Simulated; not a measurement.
# Nd2O3: which magnetic order is lowest

Aim: find out whether Nd2O3 carries moments, and which collinear order costs least.

Method: PBE with U = 6 eV on Nd f; plane-wave spin-polarised DFT, collinear, default PAW files, self-consistent single point.

**What experiment says.**

For Nd2O3, trigonal A-type sesquioxide (polycrystalline, earlier work, 0.28 K), “Magnetism of Nd2O3 single crystals near the N'eel temperature” (2020, arxiv:2008.02298) quotes earlier work: moment (ordered moment per Nd, in ab-plane) 1.87 ± 0.1 μB [literature value from earlier powder work; ordered moment at 0.28 K, about half of the …].

In doubt: a part-filled 4f shell, where there is one, can sit in one of many states, so energies may not be the lowest and differences between runs may mislead.

### 1. Starting point

It takes space group P-3m1 (No. 164, trigonal). The conventional cell has a = 3.847 Å, b = 3.847 Å, c = 6.020 Å, α = 90.00°, β = 90.00°, γ = 120.00°. Nearest to Nd lie 7 O at 2.31 to 2.68 Å. Nearest to O lie 4 Nd at 2.31 to 2.39 Å. Nearest to O lie 6 Nd at 2.68 Å. Farther neighbours and most contacts between anions are not listed.

### 2. Order 1, typed as ferro ++

A self-consistent run from these starting moments shows which magnetic state they lead to.

All moments start parallel, the simplest order.

Contents of input.yaml:

```yaml
crystal:
  lattice:
    - [3.8471623259, 0.0, 0.0]
    - [-1.923581163, 3.3317403067, 0.0]
    - [0.0, 0.0, 6.02041543]
  atoms:
    - { symbol: Nd, position: [0.66666667, 0.33333333, 0.75213994], spin: 3.0 }
    - { symbol: Nd, position: [0.33333333, 0.66666667, 0.24786006], spin: 3.0 }
    - { symbol: O, position: [0.66666667, 0.33333333, 0.35483716] }
    - { symbol: O, position: [0.33333333, 0.66666667, 0.64516284] }
    - { symbol: O, position: [0.0, 0.0, 0.0] }
magnetization:
  spin_polarized: true
kpoints:
  mp_grid: { grid: [8, 8, 6] }
hamiltonian:
  xc: pbe
  hubbard: { sites: [{ species: Nd, l: f, u_eff: 6.0 }] }
scf:
  occupations: { method: fermi_dirac, width: 0.1 }
checkpoint:
  write: ground.run
  compress: false
  write_wavefunctions: false
  write_every: 100000
```

Launch:

```bash
$ dft run input.yaml --threads 4 --pin off --max-ram 8192MiB --backend cpu --events-out ev --progress --plain --runs-dir out
```

Numbers of over 12 decimals in the logs are rounded to 6 here.

What it wrote:

```text
Nd: projections on atomic orbitals take those of the free atom [Kr 4d10] 4f4 5s2 5p6 5d0 6s2, of charge +0.00 (hamiltonian.pseudopotentials.projection_atoms); the dataset's partial waves leave at most 1.1e-3 of an orbital's norm unspanned inside its sphere
O: projections on atomic orbitals take those of the free atom [He] 2s2 2p4, of charge +0.00 (hamiltonian.pseudopotentials.projection_atoms); the dataset's partial waves leave at most 1.9e-8 of an orbital's norm unspanned inside its sphere
band count auto-derived: 39 (N_el = 46.0; filled up to band 23; 32 by the electrons, moments and atoms)
Engine: dft, aarch64-unknown-linux-gnu
Pseudopotentials: kind: paw
Pseudopotential: Nd, paw, valence charge 14, recommended cutoff 420 eV (normal), Nd.paw
Pseudopotential: O, paw, valence charge 6, recommended cutoff 420 eV (normal), O.paw
Functional definition: PBE
  parameter kappa = 0.804
  parameter beta = 0.066725
  exchange = pbe_x(kappa = kappa, mu = beta*pi^2/3)
  correlation = pbe_c(beta = beta)
Crystal: 5 atoms, lattice volume = 77.168 Å³
Basis set: ecut = 420 eV, 1485 PW (Γ)
Bands: 43, of which v1, the nominal top of the filled ones, is band 23 counted from 1 (22 counted from 0)
Symmetry: 12 space group operations
Space group: P-3m1 (ITA 164), of the structure as read, at distance tolerance 4.3e-5 Å
Magnetic group: BNS 164.85 (UNI 1315), of the structure as read, at distance tolerance 4.3e-5 Å
k-points: 50 of 384
Non-local potential: Nd, projectors of the file, l = 0: 3, l = 1: 2, l = 2: 2, l = 3: 3
Non-local potential: O, projectors of the file, l = 0: 2, l = 1: 2, l = 2: 1
PAW form: soft (Blöchl's): semilocal exchange-correlation on the pseudo side does not see the compensation charge
PAW one-centre angular grid: Nd, 590 points (default); XC on 64 Gauss nodes
PAW one-centre angular grid: O, 110 points (default); XC on 64 Gauss nodes
Initial density: superposition of atomic densities (chi_scale 0.1, normalization cell, long waves kept (reshape's long-wave potential 0.03 eV rms))
Initial wavefunctions: pseudopotential atomic-orbital guess
Functional: x = pbe(κ = 0.804, μ = 0.219515), c = pbe(β = 0.066725)
SCF iter   1: F=—  HF=-16370.958254 eV  |F-HF|=—  |Δ(HF+E_count)|=         —  Δρ=5.87e-2 (↑5.25e-2 ↓5.87e-2)  dr2=2.83e0  dr2_m=1.43e0  M=6.000 μB ∫|m|=6.072 μB  β_m=0.30  ethr=3.10e-3  ⟨swp⟩=5.4  Hψ=17191  notcnv=0  defer=214
preconditioner: auto → Resta (q_TF=auto, 2.503 Å⁻¹)  ε∞=5.3  [insulator: Δε(μ)=2.977 eV  Ē_g=13.198 eV  σ=0.100 eV  W_gap=1.00  n_scr=22 (ndim 8)  ℏωp=27.4 eV  f_vac=0.000  D(μ)=0.00/eV (n_scr^D=0)  ε∞_Penn≈5.3]
spin=Collinear: Resta preconditioning applied to the charge; magnetization (m = ρ↑ − ρ↓) channel mixes plain (no charge-response kernel on spin).
SCF iter   2: F=—  HF=-16371.029373 eV  |F-HF|=—  |Δ(HF+E_count)|=   7.11e-2  Δρ=3.84e-2 (↑3.27e-2 ↓3.84e-2)  dr2=8.70e-1  dr2_m=7.05e-1  M=6.000 μB ∫|m|=6.075 μB  β_m=0.49  ethr=3.10e-3  ⟨swp⟩=2.1  Hψ=6976  notcnv=0
SCF iter   3: F=—  HF=-16371.445025 eV  |F-HF|=—  |Δ(HF+E_count)|=   4.16e-1  Δρ=1.48e-2 (↑1.33e-2 ↓1.48e-2)  dr2=2.76e-1  dr2_m=7.73e-2  M=6.000 μB ∫|m|=6.094 μB  β_m=0.55  ethr=1.89e-3  ⟨swp⟩=2.4  Hψ=6948  notcnv=0
SCF iter   4: F=—  HF=-16371.501088 eV  |F-HF|=—  |Δ(HF+E_count)|=   5.61e-2  Δρ=3.09e-3 (↑3.09e-3 ↓2.97e-3)  dr2=2.81e-2  dr2_m=1.30e-3  M=6.000 μB ∫|m|=6.128 μB  β_m=0.70  ethr=6.00e-4  ⟨swp⟩=3.1  Hψ=8655  notcnv=0
SCF iter   5: F=—  HF=-16371.527292 eV  |F-HF|=—  |Δ(HF+E_count)|=   2.62e-2  Δρ=2.16e-3 (↑1.73e-3 ↓2.16e-3)  dr2=1.20e-2  dr2_m=4.38e-4  M=6.000 μB ∫|m|=6.161 μB  β_m=0.73  ethr=6.11e-5  ⟨swp⟩=2.3  Hψ=6813  notcnv=0
SCF iter   6: F=—  HF=-16371.532372 eV  |F-HF|=—  |Δ(HF+E_count)|=   5.08e-3  Δρ=4.23e-4 (↑3.89e-4 ↓4.23e-4)  dr2=4.59e-4  dr2_m=2.41e-5  M=6.000 μB ∫|m|=6.179 μB  β_m=0.75  ethr=2.60e-5  ⟨swp⟩=2.0  Hψ=6014  notcnv=0
SCF iter   7: F=—  HF=-16371.535416 eV  |F-HF|=—  |Δ(HF+E_count)|=   3.04e-3  Δρ=4.38e-4 (↑4.38e-4 ↓1.79e-4)  dr2=2.16e-4  dr2_m=3.66e-5  M=6.000 μB ∫|m|=6.192 μB  β_m=0.87  ethr=9.99e-7  ⟨swp⟩=2.1  Hψ=6072  notcnv=0
Symmetry: 6 space group operations
k-points: 50 of 384 (time reversal used)
Initial density: handed on by an earlier stage of this run
SCF iter   1: F=—  HF=-16371.622475 eV  |F-HF|=—  |Δ(HF+E_count)|=         —  Δρ=3.04e-2 (↑3.04e-2 ↓2.88e-4)  dr2=8.33e-2  dr2_m=1.64e-1  M=6.000 μB ∫|m|=6.203 μB  ethr=2.17e-6  ⟨swp⟩=8.6  Hψ=22455  notcnv=0  defer=146
iteration 1: the SCF starts in the orbital order of the open f shells that the search before it chose, by its bands or by converging an SCF in each of two, with that order's moments; no other order was found more than 0.2 meV higher (one found slightly lower counts as degenerate)
preconditioner: auto → Resta (q_TF=auto, 2.503 Å⁻¹)  ε∞=5.1  [insulator: Δε(μ)=3.430 eV  Ē_g=13.498 eV  σ=0.100 eV  W_gap=1.00  n_scr=22 (ndim 8)  ℏωp=27.4 eV  f_vac=0.024  D(μ)=0.00/eV (n_scr^D=0)  ε∞_Penn≈5.1]
spin=Collinear: Resta preconditioning applied to the charge; magnetization (m = ρ↑ − ρ↓) channel mixes plain (no charge-response kernel on spin).
SCF iter   2: F=—  HF=-16371.637545 eV  |F-HF|=—  |Δ(HF+E_count)|=   1.51e-2  Δρ=2.22e-3 (↑2.22e-3 ↓1.87e-3)  dr2=1.25e-2  dr2_m=2.72e-4  M=6.000 μB ∫|m|=6.190 μB  β_m=0.30  ethr=2.17e-6  ⟨swp⟩=4.4  Hψ=13499  notcnv=0
SCF iter   3: F=—  HF=-16371.635271 eV  |F-HF|=—  |Δ(HF+E_count)|=   2.27e-3  Δρ=7.74e-4 (↑7.74e-4 ↓5.23e-4)  dr2=1.09e-3  dr2_m=1.45e-4  M=6.000 μB ∫|m|=6.189 μB  β_m=0.36  ethr=2.17e-6  ⟨swp⟩=2.7  Hψ=6296  notcnv=0
SCF iter   4: F=—  HF=-16371.635168 eV  |F-HF|=—  |Δ(HF+E_count)|=   1.03e-4  Δρ=3.48e-4 (↑3.48e-4 ↓3.16e-4)  dr2=1.67e-4  dr2_m=5.20e-5  M=6.000 μB ∫|m|=6.188 μB  β_m=0.57  ethr=2.17e-6  ⟨swp⟩=2.4  Hψ=5353  notcnv=0
SCF iter   5: F=—  HF=-16371.635194 eV  |F-HF|=—  |Δ(HF+E_count)|=         —  Δρ=1.20e-4 (↑1.20e-4 ↓6.65e-5)  dr2=1.50e-5  dr2_m=2.67e-6  M=6.000 μB ∫|m|=6.185 μB  β_m=0.57  ethr=3.64e-7  ⟨swp⟩=2.2  Hψ=6295  notcnv=0
Mixer restart at iter 5: flushing history
SCF iter   6: F=—  HF=-16371.635195 eV  |F-HF|=—  |Δ(HF+E_count)|=   5.84e-7  Δρ=5.72e-5 (↑3.93e-5 ↓5.72e-5)  dr2=5.11e-6  dr2_m=9.06e-7  M=6.000 μB ∫|m|=6.184 μB  β_m=0.72  ethr=3.26e-8  ⟨swp⟩=2.4  Hψ=5948  notcnv=0
SCF iter   7: F=—  HF=-16371.635196 eV  |F-HF|=—  |Δ(HF+E_count)|=   8.00e-7  Δρ=4.25e-5 (↑4.25e-5 ↓2.28e-5)  dr2=1.93e-6  dr2_m=2.59e-7  M=6.000 μB ∫|m|=6.184 μB  β_m=0.75  ethr=1.11e-8  ⟨swp⟩=2.0  Hψ=5488  notcnv=0
SCF iter   8: F=—  HF=-16371.635197 eV  |F-HF|=—  |Δ(HF+E_count)|=   9.67e-7  Δρ=1.65e-5 (↑1.65e-5 ↓1.17e-5)  dr2=3.16e-7  dr2_m=2.66e-8  M=6.000 μB ∫|m|=6.184 μB  β_m=0.93  ethr=4.20e-9  ⟨swp⟩=2.0  Hψ=6099  notcnv=0
SCF iter   9: F=—  HF=-16371.635197 eV  |F-HF|=—  |Δ(HF+E_count)|=   4.16e-7  Δρ=1.92e-5 (↑1.92e-5 ↓1.46e-5)  dr2=7.16e-7  dr2_m=1.61e-8  M=6.000 μB ∫|m|=6.184 μB  β_m=0.77  ethr=6.87e-10  ⟨swp⟩=2.3  Hψ=6193  notcnv=0
SCF iter  10: F=-16371.635197 eV  HF=-16371.635197 eV  |F-HF|=2.43e-8  |Δ(HF+E_count)|=   1.47e-7  Δρ=6.42e-6 (↑3.78e-6 ↓6.42e-6)  dr2=7.33e-8  dr2_m=3.42e-9  M=6.000 μB ∫|m|=6.184 μB  ethr=2.17e-10  ⟨swp⟩=1.2  Hψ=10874  notcnv=0
SCF 1 converged in 10 iterations: F = -16371.635197 eV  dr2 = 7.33e-8
  greatest PAW one-centre occupation: 0.989 electrons in one spin orbital (limit 2), on the Nd atom at site 1 (counted from 0), in its partial waves of l = 0
SCF converged after 17 iterations (7 of them in the search for the orbital order of the open f shells)
Magnetization: 6.0000 μB (26.0000 up, 20.0000 down)
Absolute magnetization: 6.1836 μB (∫|ρ↑−ρ↓|, with the PAW one-centre terms)
Spin contamination: 0.0062 ħ² per cell (⟨S²⟩ above its minimum at these occupations)
Per-site moments (μB) at R_I (Å): [(2.866698, 0.953968), (2.866698, 0.953968), (-0.025721, 0.953968), (-0.025721, 0.953968), (-0.030280, 1.103796)]
Free energy (F): -16371.635197 eV
Harris-Foulkes:  -16371.635197 eV  (|F-HF|=2.43e-8)
Internal energy: -16371.635197 eV  (E = F + TS)
E sigma→0 (E₀):  -16371.635197 eV
Fermi energy:    12.766148 eV
--- Per-component energies (eV) ---
  E_band       = 31.269811
  E_kinetic    = 1258.811683
  E_local      = -2163.036725  (includes V_loc(G=0)·N_el)
  E_nonlocal   = 218.514722
  E_hartree    = 830.447751
  E_xc         = -680.896401
  E_vxc        = -780.626255  (∫ρ·V_xc dr)
  E_hubbard    = 1.059034  (on-site DFT+U / exact-exchange correction)
  E_vhub       = -16.719078  (the Hubbard potential's part of the band-sum identity)
  E_paw        = -12068.607274  (= ΣΔE_a)
  E_vpaw       = -146.574717  (= ΣTr[D̂ρ^β])
  E_aug_tail   = 0.007285  (compensation charges beyond the density's cutoff)
  E_ewald      = -3767.935271
  E_smearing   = -0.000000  (= −TS)
  E_closure    = 0.000000  (closes the sum)
  Σ components = -16371.635197   (vs F -16371.635197, Δ=0.00e0)
--- Band table (eV; the first three rows and the last of 100) ---
  k-point 0 ↑: bands = [... 19 lower, 8.5046, 9.0010, 9.0010, 9.1187, 10.6687, 10.6687, 10.8657, 14.8970, ... 16 higher]
  k-point 1 ↑: bands = [... 19 lower, 8.5713, 8.7594, 9.1976, 9.2967, 10.6138, 10.6794, 10.7574, 14.9321, ... 16 higher]
  k-point 2 ↑: bands = [... 19 lower, 8.5556, 8.8346, 9.2084, 9.5951, 10.2939, 10.6699, 10.8050, 14.9906, ... 16 higher]
  k-point 49 ↓: bands = [... 19 lower, 10.5263, 15.5686, 16.0606, 16.3625, 16.3903, 16.5810, 16.5842, 16.6601, ... 16 higher]
Occupation matrices written to <dir>
```

Elapsed: 33 s, on 4 threads of Arm Neoverse V1, shared host; peak memory 0.62 GiB; 2 min of CPU time.

Reading the cycles: dr2 is the Hartree energy of the density residual (eV), the measure of convergence; HF is the Harris–Foulkes estimate of the energy, which meets the free energy F at convergence.

Site moment by atom:

| atom | site moment (μB) |
| --- | --- |
| Nd1 | 2.87 |
| Nd2 | 2.87 |
| O3 | -0.03 |
| O4 | -0.03 |
| O5 | -0.03 |

The run ends ferromagnetic, with moments up to 2.87 μB.

### 3. Run 2 (antiferro +−)

Now an order with opposed moments, at the same cutoff and smearing.

The shells start from the occupation matrices of the lowest run so far, in the hope that the orders share one orbital state.

Contents of input.yaml:

```yaml
crystal:
  lattice:
    - [3.8471623259, 0.0, 0.0]
    - [-1.923581163, 3.3317403067, 0.0]
    - [0.0, 0.0, 6.02041543]
  atoms:
    - { symbol: Nd, position: [0.66666667, 0.33333333, 0.75213994], spin: 3.0 }
    - { symbol: Nd, position: [0.33333333, 0.66666667, 0.24786006], spin: -3.0 }
    - { symbol: O, position: [0.66666667, 0.33333333, 0.35483716] }
    - { symbol: O, position: [0.33333333, 0.66666667, 0.64516284] }
    - { symbol: O, position: [0.0, 0.0, 0.0] }
magnetization:
  spin_polarized: true
kpoints:
  mp_grid: { grid: [8, 8, 6] }
hamiltonian:
  xc: pbe
  hubbard:
    occupation_matrices:
      a0_more:
        matrix:
          - [0.124, 0.0, 0.0, 0.0, 0.0, -0.2915, 0.0633]
          - [0.0, 0.6916, 0.0, -0.4519, 0.0112, 0.0, 0.0]
          - [0.0, 0.0, 0.6916, 0.0112, 0.4519, 0.0, 0.0]
          - [0.0, -0.4519, 0.0112, 0.3158, 0.0, 0.0, 0.0]
          - [0.0, 0.0112, 0.4519, 0.0, 0.3158, 0.0, 0.0]
          - [-0.2915, 0.0, 0.0, 0.0, 0.0, 0.8364, -0.2115]
          - [0.0633, 0.0, 0.0, 0.0, 0.0, -0.2115, 0.0778]
      a0_less:
        matrix:
          - [0.0162, 0.0, 0.0, 0.0, 0.0, 0.0003, -0.0088]
          - [0.0, 0.0097, 0.0, 0.0005, 0.0007, 0.0, 0.0]
          - [0.0, 0.0, 0.0097, 0.0007, -0.0005, 0.0, 0.0]
          - [0.0, 0.0005, 0.0007, 0.0113, 0.0, 0.0, 0.0]
          - [0.0, 0.0007, -0.0005, 0.0, 0.0113, 0.0, 0.0]
          - [0.0003, 0.0, 0.0, 0.0, 0.0, 0.0103, 0.0002]
          - [-0.0088, 0.0, 0.0, 0.0, 0.0, 0.0002, 0.0181]
      a1_more:
        matrix:
          - [0.124, 0.0, 0.0, 0.0, 0.0, 0.2915, 0.0633]
          - [0.0, 0.6916, 0.0, 0.4519, 0.0112, 0.0, 0.0]
          - [0.0, 0.0, 0.6916, 0.0112, -0.4519, 0.0, 0.0]
          - [0.0, 0.4519, 0.0112, 0.3158, 0.0, 0.0, 0.0]
          - [0.0, 0.0112, -0.4519, 0.0, 0.3158, 0.0, 0.0]
          - [0.2915, 0.0, 0.0, 0.0, 0.0, 0.8364, 0.2115]
          - [0.0633, 0.0, 0.0, 0.0, 0.0, 0.2115, 0.0778]
      a1_less:
        matrix:
          - [0.0162, 0.0, 0.0, 0.0, 0.0, -0.0003, -0.0088]
          - [0.0, 0.0097, 0.0, -0.0005, 0.0007, 0.0, 0.0]
          - [0.0, 0.0, 0.0097, 0.0007, 0.0005, 0.0, 0.0]
          - [0.0, -0.0005, 0.0007, 0.0113, 0.0, 0.0, 0.0]
          - [0.0, 0.0007, 0.0005, 0.0, 0.0113, 0.0, 0.0]
          - [-0.0003, 0.0, 0.0, 0.0, 0.0, 0.0103, -0.0002]
          - [-0.0088, 0.0, 0.0, 0.0, 0.0, -0.0002, 0.0181]
    sites:
      - { site: 0, l: f, u_eff: 6.0, starting_ns: [{ spin: up, occupation_matrix: a0_more }, { spin: down, occupation_matrix: a0_less }] }
      - { site: 1, l: f, u_eff: 6.0, starting_ns: [{ spin: up, occupation_matrix: a1_less }, { spin: down, occupation_matrix: a1_more }] }
scf:
  occupations: { method: fermi_dirac, width: 0.1 }
  lower_state_search: "off"
checkpoint:
  write: ground.run
  compress: false
  write_wavefunctions: false
  write_every: 100000
```

What it wrote:

```text
Warning: crystal.symmetry: narrowed to the stabiliser of the occupation matrices — unitary ops 6 → 3, anti-unitary 6 → 3; lowered by the specified shells (site 0, l: f), (site 1, l: f); largest admitted image defect 3.4e-11, smallest excluded 9.0e-1 — at a splitting's scale: the group the occupation matrices' own texture admits
[...]
band count auto-derived: 39, from the close of a first SCF at 32 (N_el = 46.0; filled up to band 23; 32 by the electrons, moments and atoms)
[...]
Crystal: 5 atoms, lattice volume = 77.168 Å³
Basis set: ecut = 420 eV, 1485 PW (Γ)
Bands: 32, of which v1, the nominal top of the filled ones, is band 23 counted from 1 (22 counted from 0)
Symmetry: 3 space group operations
k-points: 68 of 384 (time reversal used)
[...]
Starting moments: Σ|m| = 6 μB on 2 of 5 sites
[...]
SCF iter   1: F=—  HF=-16369.465034 eV  |F-HF|=—  |Δ(HF+E_count)|=         —  Δρ=6.32e-2 (↑6.32e-2 ↓6.32e-2)  dr2=3.78e0  dr2_m=1.79e0  M=-0.000 μB ∫|m|=6.257 μB  β_m=1.00  ethr=3.10e-3  ⟨swp⟩=6.0  Hψ=16538  notcnv=0
[...]
SCF iter   8: F=—  HF=-16371.623546 eV  |F-HF|=—  |Δ(HF+E_count)|=   1.29e-2  Δρ=3.50e-4 (↑3.50e-4 ↓3.50e-4)  dr2=2.86e-4  dr2_m=1.43e-6  M=-0.000 μB ∫|m|=6.127 μB  β_m=0.30  ethr=1.37e-6  ⟨swp⟩=2.3  Hψ=7242  notcnv=0  defer=102
[...]
spin-set hold released at iteration 8 (site moments contracting): the magnetisation degrees of freedom join the quasi-Newton model from the next iteration; the mixer history was flushed
SCF iter   9: F=—  HF=-16371.629452 eV  |F-HF|=—  |Δ(HF+E_count)|=   5.91e-3  Δρ=1.91e-4 (↑1.91e-4 ↓1.91e-4)  dr2=8.19e-5  dr2_m=6.50e-7  M=-0.000 μB ∫|m|=6.126 μB  β_m=0.65  ethr=6.21e-7  ⟨swp⟩=2.8  Hψ=6189  notcnv=0  defer=102
[...]
SCF iter  16: F=-16371.635290 eV  HF=-16371.635290 eV  |F-HF|=8.72e-8  |Δ(HF+E_count)|=   2.62e-7  Δρ=2.35e-6 (↑2.35e-6 ↓2.35e-6)  dr2=2.74e-9  dr2_m=1.89e-9  M=0.000 μB ∫|m|=6.125 μB  ethr=9.82e-12  ⟨swp⟩=4.5  Hψ=13353  notcnv=0
SCF 1, on 32 bands, converged in 16 iterations: F = -16371.635290 eV; the run's SCF on all bands comes behind
[...]
The result of the SCF on 32 bands, without forces or a stress, told ahead of the SCF on all bands, whose result is the run's:
SCF converged after 16 iterations
Magnetization: 0.0000 μB (23.0000 up, 23.0000 down)
Absolute magnetization: 6.1251 μB (∫|ρ↑−ρ↓|, with the PAW one-centre terms)
[...]
Per-site moments (μB) at R_I (Å): [(2.866541, 0.953968), (-2.866541, 0.953968), (0.014015, 0.953968), (-0.014015, 0.953968), (-4.936542032300715e-9, 1.103796)]
Free energy (F): -16371.635290 eV
[...]
Internal energy: -16371.635290 eV  (E = F + TS)
E sigma→0 (E₀):  -16371.635290 eV
Fermi energy:    12.800572 eV
[...]
--- Specified on-site occupations, and those of the state reported ---
  electrons in the specified blocks: 6.2792 specified, 6.2791 found
  site 0 (l=f) ↑: largest change of an orbital's occupation 0.0010; electrons 3.0530 specified, 3.0525 found; spectral distance 0.0002
  site 1 (l=f) ↓: largest change of an orbital's occupation 0.0010; electrons 3.0530 specified, 3.0525 found; spectral distance 0.0002
[...]
--- Band table (eV; the first three rows and the last of 136) ---
  k-point 0 ↑: bands = [... 19 lower, 9.0778, 10.5798, 10.5798, 10.8292, 15.0570, 15.2482, 15.2482, 15.2490, ... 5 higher]
  k-point 1 ↑: bands = [... 19 lower, 9.2712, 10.5542, 10.6341, 10.6484, 15.0874, 15.2409, 15.2759, 15.2807, ... 5 higher]
  k-point 2 ↑: bands = [... 19 lower, 9.5704, 10.2738, 10.5939, 10.6715, 15.1305, 15.2610, 15.2866, 15.2922, ... 5 higher]
  k-point 67 ↓: bands = [... 19 lower, 10.0036, 10.0507, 10.3063, 10.5672, 14.8171, 15.1972, 15.2496, 15.3939, ... 5 higher]
Bands: 39, of which v1, the nominal top of the filled ones, is band 23 counted from 1 (22 counted from 0)
[...]
Starting moments: Σ|m| = 6 μB on 2 of 5 sites; this step starts from the density that it was given
iter 1 solved again at ethr=8.88e-9 eV; its pass at ethr=3.10e-3 eV (dr2=4.08e-6 eV) is discarded
[...]
SCF iter   2: F=-16371.635290 eV  HF=-16371.635290 eV  |F-HF|=8.68e-8  |Δ(HF+E_count)|=   5.03e-8  Δρ=2.26e-6 (↑2.26e-6 ↓2.26e-6)  dr2=1.90e-9  dr2_m=1.80e-9  M=0.000 μB ∫|m|=6.125 μB  ethr=5.97e-12  ⟨swp⟩=6.6  Hψ=18402  notcnv=0
SCF 2 converged in 2 iterations: F = -16371.635290 eV  dr2 = 1.90e-9
[...]
SCF converged after 18 iterations (16 of them on 32 bands)
Magnetization: 0.0000 μB (23.0000 up, 23.0000 down)
Absolute magnetization: 6.1251 μB (∫|ρ↑−ρ↓|, with the PAW one-centre terms)
[...]
Per-site moments (μB) at R_I (Å): [(2.866541, 0.953968), (-2.866541, 0.953968), (0.014015, 0.953968), (-0.014015, 0.953968), (4.143191284021151e-9, 1.103796)]
Free energy (F): -16371.635290 eV
[...]
Internal energy: -16371.635290 eV  (E = F + TS)
E sigma→0 (E₀):  -16371.635290 eV
Fermi energy:    12.800568 eV
[...]
--- Specified on-site occupations, and those of the state reported ---
  electrons in the specified blocks: 6.2792 specified, 6.2791 found
[...]
--- Band table (eV; the first three rows and the last of 136) ---
  k-point 0 ↑: bands = [... 19 lower, 9.0778, 10.5798, 10.5798, 10.8292, 15.0569, 15.2482, 15.2482, 15.2490, ... 12 higher]
  k-point 1 ↑: bands = [... 19 lower, 9.2712, 10.5542, 10.6341, 10.6484, 15.0874, 15.2409, 15.2758, 15.2806, ... 12 higher]
  k-point 2 ↑: bands = [... 19 lower, 9.5704, 10.2738, 10.5939, 10.6715, 15.1305, 15.2610, 15.2866, 15.2922, ... 12 higher]
  k-point 67 ↓: bands = [... 19 lower, 10.0036, 10.0507, 10.3063, 10.5672, 14.8171, 15.1972, 15.2496, 15.3939, ... 12 higher]
Occupation matrices written to <dir>
```

Wall time 27 s (4 threads); peak memory 0.66 GiB.

Site moment by atom:

| atom | site moment (μB) |
| --- | --- |
| Nd1 | 2.87 |
| Nd2 | -2.87 |
| O3 | 0.01 |
| O4 | -0.01 |
| O5 | 0.00 |

The run ends antiferromagnetic, with moments up to 2.87 μB.

(Part 1 of 3 ends here.)

[Logs and program files are shortened in this print: banners, set-up blocks, solver, clock and traceback lines can be left out without a mark of their own.]

[Logs are printed without paths, hosts, clocks, repeated set-up lines and the standing remarks that a program may print on its own settings, such as how far it seeks lower states.]

[Hosts, paths, dates, database ids (printed as entryN), source tags and the programs' standing remarks are cut or masked in the printed files.]

[Where a cell is said to come from a database of computed structures, the database is the Materials Project.]
